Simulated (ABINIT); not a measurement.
**Completion of the band sum in GW: SnS2 (Berndtite-2T)**

Wanted: gap and time of SnS2 (Berndtite-2T) with truncated and completed band sums.

Method: PBE and many-body steps on it, plane waves, in ABINIT 10.8.3.

The database entry behind the starting cell differs from later determinations by our own check (c about 0.5 % short), so it need not match the best structure at ambient conditions.

## 1. Set-up

The structure is trigonal, space group P-3m1 (No. 164). Conventional cell: a = 3.639 Å, b = 3.639 Å, c = 5.868 Å, α = 90.00°, β = 90.00°, γ = 120.00°. Nearest to Sn lie 6 S at 2.56 Å. Nearest to S lie 3 Sn at 2.56 Å. Farther neighbours and most contacts between anions are not listed.

The cell and positions come from the Crystallography Open Database and are kept as given unless a step says otherwise.

## 2. Empty states on the mesh, 3×3×4 mesh, 221 bands

This step: ABINIT 10.8.3; DFT, PBE, plane waves, norm-conserving pseudopotentials.

The sums over transitions need many empty states on a uniform mesh; this step solves for them.

run.abi reads:

```
acell 3*1.0 Angstrom
rprim 
  3.639000000016 -0.000000000004 0.000000000000
  -1.819500000005 3.151466444388 0.000000000000
  0.000000000000 0.000000000000 5.868000000000
ntypat 2
znucl 50 16
natom 3
typat 1 2 2
xred 
  0.000000000000 0.000000000000 0.000000000000
  0.333333333333 0.666666666667 0.250000000000
  0.666666666667 0.333333333333 0.750000000000
pp_dirpath "pseudos"
pseudos "Sn.upf, S.upf"
ecut 32
ngkpt 3 3 4
nshiftk 1
shiftk 0 0 0
kptopt 1
chksymbreak 0
irdden 1
istwfk *1
nband 221
prtvol 0
optdriver 6
gwr_task "HDIAGO"
paral_kgb 0
occopt 1
indata_prefix "in"
outdata_prefix "out"
tmpdata_prefix "tmp"
```

Command:

```bash
> OMP_NUM_THREADS=1 mpirun -n 8 abinit run.abi > log
```

The log of the run:

```text
.Version 10.8.3 of ABINIT. v10.8.2 released Aug 2026.

 Symmetries : space group P-3 m 1 (#164); Bravais hP (primitive hexag.)
[... echo of the input left out ...]
== DATASET  1 ==================================================================
-   mpi_nproc: 8, omp_nthreads: 1 (-1 if OMP is not activated)

--- !DatasetInfo
iteration_state: {dtset: 1, }
dimensions: {natom: 3, nkpt: 10, mband: 221, nsppol: 1, nspinor: 1, nspden: 1, mpw: 3959, }
cutoff_energies: {ecut:  32.0, pawecutdg:  -1.0, }
[...]
Indirect band gap semiconductor
 Fundamental gap:     1.719 (eV)
   VBM:     3.772 (eV) at k: [ 0.0000E+00,  0.0000E+00,  0.0000E+00]
   CBM:     5.492 (eV) at k: [-3.3333E-01,  0.0000E+00,  2.5000E-01]
 Direct gap:         1.952 (eV) at k: [ 0.0000E+00,  0.0000E+00,  0.0000E+00]

== END DATASET(S) ==============================================================
================================================================================

 -outvars: echo values of variables after computation  --------
           etotal      0.0000000000E+00
            nband         221
             nkpt          10
          spgroup         164
 [... the other variables as echoed above ...]

 Calculation completed.
```

It took 55 s on 8 MPI ranks of Intel Xeon 6975P-C (Granite Rapids), shared host; peak memory 7.2 GiB.

This step gave:

| Property | Result |
| --- | --- |
| gap | 1.719 eV |
| k of the valence top | 0, 0, 0 |
| k of the conduction bottom | -0.3333, 0, 0.25 |
| least direct gap | 1.952 eV |
| k points computed | 10 |
| lowest point of the top converged band, above the valence top | 108.6250 eV |

On this mesh the gap is 1.719 eV.

The density comes from a self-consistent run that is not shown.

## 3. Screening, 3×3×4 mesh, 213 bands, screening to 190.5 eV

The RPA dielectric matrix is built and inverted for each q.

This step: RPA screening on PBE, plane waves, norm-conserving pseudopotentials.

run.abi, as its differences from that of step 2:

```diff
@@ -21,10 +21,11 @@
 chksymbreak 0
-irdden 1
 istwfk *1
-nband 221
-prtvol 0
-optdriver 6
-gwr_task "HDIAGO"
-paral_kgb 0
 occopt 1
+irdwfk 1
+optdriver 3
+nband 213
+ecuteps 7
+inclvkb 2
+awtr 1
+symchi 1
 indata_prefix "in"
```

The log of the run:

```text
.Version 10.8.3 of ABINIT. v10.8.2 released Aug 2026.

 Symmetries : space group P-3 m 1 (#164); Bravais hP (primitive hexag.)
[... echo of the input left out ...]
== DATASET  1 ==================================================================
-   mpi_nproc: 8, omp_nthreads: 1 (-1 if OMP is not activated)

--- !DatasetInfo
iteration_state: {dtset: 1, }
dimensions: {natom: 3, nkpt: 10, mband: 213, nsppol: 1, nspinor: 1, nspden: 1, mpw: 3959, }
cutoff_energies: {ecut:  32.0, pawecutdg:  -1.0, }
electrons: {nelect:   2.60000000E+01, charge:   0.00000000E+00, occopt:   1.00000000E+00, tsmear:   1.00000000E-02, }

 SCREENING: Calculation of the susceptibility and dielectric matrices

 Based on a program developped by R.W. Godby, V. Olevano, G. Onida, and L. Reining.
 Incorporated in ABINIT by V. Olevano, G.-M. Rignanese, and M. Torrent.
.Using double precision arithmetic ; gwpc =  8

[... cell and pseudopotentials left out ...]
--------------------------------------------------------------------------------

 ==== K-mesh for the wavefunctions ====
 Number of points in the irreducible wedge :    10
[... list of points left out ...]
 Together with 12 symmetry operations and time-reversal symmetry
 yields    36 points in the full Brillouin Zone.

 ==== Q-mesh for the screening function ====
 Number of points in the irreducible wedge :    10
[... list of points left out ...]
 Together with 12 symmetry operations and time-reversal symmetry
 yields    36 points in the full Brillouin Zone.

 setmesh: FFT mesh size selected  =    24x   24x   45
          total number of points  =        25920

 vcoul_init : cutoff-mode = AUXILIARY_FUNCTION
 q-points for optical limit:   1
     1)      0.000010    0.000020    0.000030

- screening: taking advantage of time-reversal symmetry
- Maximum band index for partially occupied states nbvw = 13
- Remaining bands to be divided among processors   nbcw = 200
- Number of bands treated by each node ~25

 Number of electrons calculated from density =   26.0000; Expected =   26.0000
 average of density, n =  0.057252
 r_s =    1.6096
 omega_plasma =   23.0808 [eV]

 calculating chi0 at frequencies [eV] :
  1    0.000000E+00    0.000000E+00
  2    0.000000E+00    2.308084E+01

--------------------------------------------------------------------------------
  q-point number  1        q = ( 0.000000, 0.000000, 0.000000) [r.l.u.]
--------------------------------------------------------------------------------
[... chi0 elements left out ...]
 For q-point:  0.000010 0.000020 0.000030
  dielectric constant =  10.8647
  dielectric constant without local fields =  12.6455

  Average fulfillment of the sum rule on Im[epsilon] for q-point    1 :    101.92  [%]
[... wings left out ...]
  q-point number  2        q = ( 0.333333, 0.000000, 0.000000) [r.l.u.]
--------------------------------------------------------------------------------
[... chi0 elements left out ...]
  Average fulfillment of the sum rule on Im[epsilon] for q-point    2 :    109.10  [%]

 [... 8 further q-points ...]
```

It took 41 s on 8 MPI ranks; peak memory 2.1 GiB.

Numbers from this step:

| Property | Result |
| --- | --- |
| ε∞ with local fields, on this mesh, along the program's q direction | 10.86 |
| the same without local fields | 12.65 |
| plasma frequency | 23.08 eV |
| plane waves in the screening matrix | 391 |

Local fields lower ε∞ by 14 %. On a Γ-centred mesh this coarse the value itself is usually too large, while a short band sum pulls it down.

## 4. 213 bands

The self-energy is evaluated for the states that the input lists, and the levels follow from it, in one-shot runs by the linearised quasiparticle equation.

This step: G0W0 on PBE, plane waves, norm-conserving pseudopotentials.

run.abi, as its differences from that of step 3:

```diff
@@ -24,8 +24,17 @@
 irdwfk 1
-optdriver 3
+optdriver 4
 nband 213
+gwcalctyp 0
+ecutsigx 32
+symsigma 1
+nkptgw 2
+kptgw 
+  0.0000000000 0.0000000000 0.0000000000
+  -0.3333333333 0.0000000000 0.2500000000
+bdgw 
+  11 15
+  12 15
 ecuteps 7
-inclvkb 2
-awtr 1
-symchi 1
+irdscr 1
+ppmodel 1
 indata_prefix "in"
```

The log of the run:

```text
.Version 10.8.3 of ABINIT. v10.8.2 released Aug 2026.

 Symmetries : space group P-3 m 1 (#164); Bravais hP (primitive hexag.)
[... echo of the input left out ...]
== DATASET  1 ==================================================================
-   mpi_nproc: 8, omp_nthreads: 1 (-1 if OMP is not activated)

--- !DatasetInfo
iteration_state: {dtset: 1, }
dimensions: {natom: 3, nkpt: 10, mband: 213, nsppol: 1, nspinor: 1, nspden: 1, mpw: 3959, }
cutoff_energies: {ecut:  32.0, pawecutdg:  -1.0, }
electrons: {nelect:   2.60000000E+01, charge:   0.00000000E+00, occopt:   1.00000000E+00, tsmear:   1.00000000E-02, }

 SIGMA: Calculation of the GW corrections

 Based on a program developped by R.W. Godby, V. Olevano, G. Onida, and L. Reining.
 Incorporated in ABINIT by V. Olevano, G.-M. Rignanese, and M. Torrent.
.Using double precision arithmetic ; gwpc =  8

[... cell and pseudopotentials left out ...]
--------------------------------------------------------------------------------

 ==== K-mesh for the wavefunctions ====
 Number of points in the irreducible wedge :    10
[... list of points left out ...]
 Together with 12 symmetry operations and time-reversal symmetry
 yields    36 points in the full Brillouin Zone.

 ==== Q-mesh for screening function ====
 Number of points in the irreducible wedge :    10
[... list of points left out ...]
 Together with 12 symmetry operations and time-reversal symmetry
 yields    36 points in the full Brillouin Zone.

 vcoul_init : cutoff-mode = AUXILIARY_FUNCTION
 q-points for optical limit:   1
     1)      0.000010    0.000020    0.000030
 setmesh: FFT mesh size selected  =    32x   32x   60
          total number of points  =        61440

 Number of electrons calculated from density =   26.0000; Expected =   26.0000
 average of density, n =  0.057252
 r_s =    1.6096
 omega_plasma =   23.0808 [eV]

 === KS Band Gaps ===
  >>>> For spin  1
   Minimum direct gap =   1.9522 [eV], located at k-point      :   0.0000  0.0000  0.0000
   Fundamental gap    =   1.7195 [eV], Top of valence bands at :   0.0000  0.0000  0.0000
                                       Bottom of conduction at :  -0.3333  0.0000  0.2500
 SIGMA fundamental parameters:
 PLASMON POLE MODEL  1
 number of plane-waves for SigmaX                 3959
 number of plane-waves for SigmaC and W            391
 number of plane-waves for wavefunctions          3959
 number of bands                                   213
 number of independent spin polarizations            1
 number of spinorial components                      1
 number of k-points in IBZ                          10
 number of q-points in IBZ                          10
 number of symmetry operations                      12
 number of k-points in BZ                           36
 number of q-points in BZ                           36
 number of frequencies for dSigma/dE                 9
 frequency step for dSigma/dE [eV]                0.25
 number of omega for Sigma on real axis              0
 max omega for Sigma on real axis  [eV]           0.00
 zcut for avoiding poles [eV]                     0.10

 EPSILON^-1 parameters (SCR file):
 dimension of the eps^-1 matrix on file            391
 dimension of the eps^-1 matrix used               391
 number of plane-waves for wavefunctions          3959
 number of bands                                   213
 number of q-points in IBZ                          10
 number of frequencies                               2
 number of real frequencies                          1
 number of imag frequencies                          1

 matrix elements of self-energy operator (all in [eV])

 Perturbative Calculation

--- !SelfEnergy_ee
iteration_state: {dtset: 1, }
kpoint     : [   0.000,    0.000,    0.000, ]
spin       : 1
KS_gap     :    1.952
QP_gap     :    2.803
Delta_QP_KS:    0.851
data: !SigmaeeData |
     Band     E0 <VxcDFT>   SigX SigC(E0)      Z dSigC/dE  Sig(E)    E-E0       E
       11   3.379 -13.526 -15.810   1.731   0.772  -0.295 -13.953  -0.427   2.952
       12   3.379 -13.526 -15.810   1.731   0.772  -0.295 -13.953  -0.427   2.952
       13   3.772 -13.461 -15.650   1.439   0.778  -0.286 -14.045  -0.584   3.188
       14   5.724 -12.663  -8.908  -3.421   0.799  -0.251 -12.396   0.267   5.991
       15   7.427 -10.581  -6.348  -3.995   0.808  -0.237 -10.389   0.192   7.619

--- !SelfEnergy_ee
iteration_state: {dtset: 1, }
kpoint     : [  -0.333,    0.000,    0.250, ]
spin       : 1
KS_gap     :    2.143
QP_gap     :    2.900
Delta_QP_KS:    0.757
data: !SigmaeeData |
     Band     E0 <VxcDFT>   SigX SigC(E0)      Z dSigC/dE  Sig(E)    E-E0       E
       12   2.933 -12.888 -15.489   1.796   0.777  -0.288 -13.513  -0.625   2.308
       13   3.349 -13.386 -15.685   1.688   0.773  -0.293 -13.859  -0.472   2.876
       14   5.492 -12.269  -8.680  -3.232   0.799  -0.252 -11.985   0.285   5.776
       15   8.679 -10.888  -6.464  -4.116   0.804  -0.244 -10.641   0.248   8.927

== END DATASET(S) ==============================================================
================================================================================

 -outvars: echo values of variables after computation  --------
           etotal      0.0000000000E+00
            nband         213
             nkpt          10
          spgroup         164
 [... the other variables as echoed above ...]

 Calculation completed.
```

Wall time 21 s (8 MPI ranks); peak memory 2.4 GiB.

Numbers from this step:

* G0W0 gap on the points computed: 2.588 eV
* starting gap on the mesh: 1.719 eV
* k of the valence top: 0, 0, 0
* k of the conduction bottom: -0.3333, 0, 0.25
* Z at the valence top: 0.778
* Z at the conduction bottom: 0.799
* least direct G0W0 gap on the computed points: 2.803 eV

The gap on the mesh goes from 1.72 eV to 2.59 eV, a correction of +0.87 eV.

## 5. Screening, 3×3×4 mesh, 30 bands, screening to 190.5 eV

This step: RPA screening on PBE, plane waves, norm-conserving pseudopotentials.

run.abi, as its differences from that of step 4:

```diff
@@ -24,17 +24,8 @@
 irdwfk 1
-optdriver 4
-nband 213
-gwcalctyp 0
-ecutsigx 32
-symsigma 1
-nkptgw 2
-kptgw 
-  0.0000000000 0.0000000000 0.0000000000
-  -0.3333333333 0.0000000000 0.2500000000
-bdgw 
-  11 15
-  12 15
+optdriver 3
+nband 30
 ecuteps 7
-irdscr 1
-ppmodel 1
+inclvkb 2
+awtr 1
+symchi 1
 indata_prefix "in"
```

The log of the run:

```text
.Version 10.8.3 of ABINIT. v10.8.2 released Aug 2026.

 Symmetries : space group P-3 m 1 (#164); Bravais hP (primitive hexag.)
[... echo of the input left out ...]
== DATASET  1 ==================================================================
-   mpi_nproc: 8, omp_nthreads: 1 (-1 if OMP is not activated)

--- !DatasetInfo
iteration_state: {dtset: 1, }
dimensions: {natom: 3, nkpt: 10, mband: 30, nsppol: 1, nspinor: 1, nspden: 1, mpw: 3959, }
cutoff_energies: {ecut:  32.0, pawecutdg:  -1.0, }
electrons: {nelect:   2.60000000E+01, charge:   0.00000000E+00, occopt:   1.00000000E+00, tsmear:   1.00000000E-02, }

 SCREENING: Calculation of the susceptibility and dielectric matrices

 Based on a program developped by R.W. Godby, V. Olevano, G. Onida, and L. Reining.
 Incorporated in ABINIT by V. Olevano, G.-M. Rignanese, and M. Torrent.
.Using double precision arithmetic ; gwpc =  8

[... cell and pseudopotentials left out ...]
--------------------------------------------------------------------------------

 ==== K-mesh for the wavefunctions ====
 Number of points in the irreducible wedge :    10
[... list of points left out ...]
 Together with 12 symmetry operations and time-reversal symmetry
 yields    36 points in the full Brillouin Zone.

 ==== Q-mesh for the screening function ====
 Number of points in the irreducible wedge :    10
[... list of points left out ...]
 Together with 12 symmetry operations and time-reversal symmetry
 yields    36 points in the full Brillouin Zone.

 setmesh: FFT mesh size selected  =    24x   24x   45
          total number of points  =        25920

 vcoul_init : cutoff-mode = AUXILIARY_FUNCTION
 q-points for optical limit:   1
     1)      0.000010    0.000020    0.000030

- screening: taking advantage of time-reversal symmetry
- Maximum band index for partially occupied states nbvw = 13
- Remaining bands to be divided among processors   nbcw = 17
- Number of bands treated by each node ~2

 Number of electrons calculated from density =   26.0000; Expected =   26.0000
 average of density, n =  0.057252
 r_s =    1.6096
 omega_plasma =   23.0808 [eV]

 calculating chi0 at frequencies [eV] :
  1    0.000000E+00    0.000000E+00
  2    0.000000E+00    2.308084E+01

--------------------------------------------------------------------------------
  q-point number  1        q = ( 0.000000, 0.000000, 0.000000) [r.l.u.]
--------------------------------------------------------------------------------
[... chi0 elements left out ...]
 For q-point:  0.000010 0.000020 0.000030
  dielectric constant =  10.6726
  dielectric constant without local fields =  12.5624

  Average fulfillment of the sum rule on Im[epsilon] for q-point    1 :     31.88  [%]
[... wings left out ...]
  q-point number  2        q = ( 0.333333, 0.000000, 0.000000) [r.l.u.]
--------------------------------------------------------------------------------
[... chi0 elements left out ...]
  Average fulfillment of the sum rule on Im[epsilon] for q-point    2 :     41.66  [%]

 [... 8 further q-points ...]
```

Wall time 6.3 s (8 MPI ranks); peak memory 1.3 GiB; 48 s of CPU time.

Numbers from this step:

| Quantity | Value |
| --- | --- |
| ε∞ with local fields, on this mesh, along the program's q direction | 10.67 |
| the same without local fields | 12.56 |
| plasma frequency | 23.08 eV |
| plane waves in the screening matrix | 391 |

[end of part 1 of 2]

[Paths, hosts, dates, memory and timing lines, banners, echoed tables and standing remarks are left out of the program output.]

[Logs are printed without paths, hosts, clocks, repeated set-up lines and the standing remarks that a program may print on its own settings, such as how far it seeks lower states.]

[Runs of the session that timed out or met a known fault of the program may be left out.]

[Hosts, paths, dates, database ids (printed as entryN), source tags and the programs' standing remarks are cut or masked in the printed files.]

[G0W0 gaps are taken among the corrected bands and points alone; a level outside them can change the order at an edge.]

[Where the unnamed code stands beside ABINIT at settings called matched, ABINIT's density can come from a denser mesh and the files from another edition; pairs whose starting gaps differed by over 0.03 eV were left out, so agreement reads better than it is.]
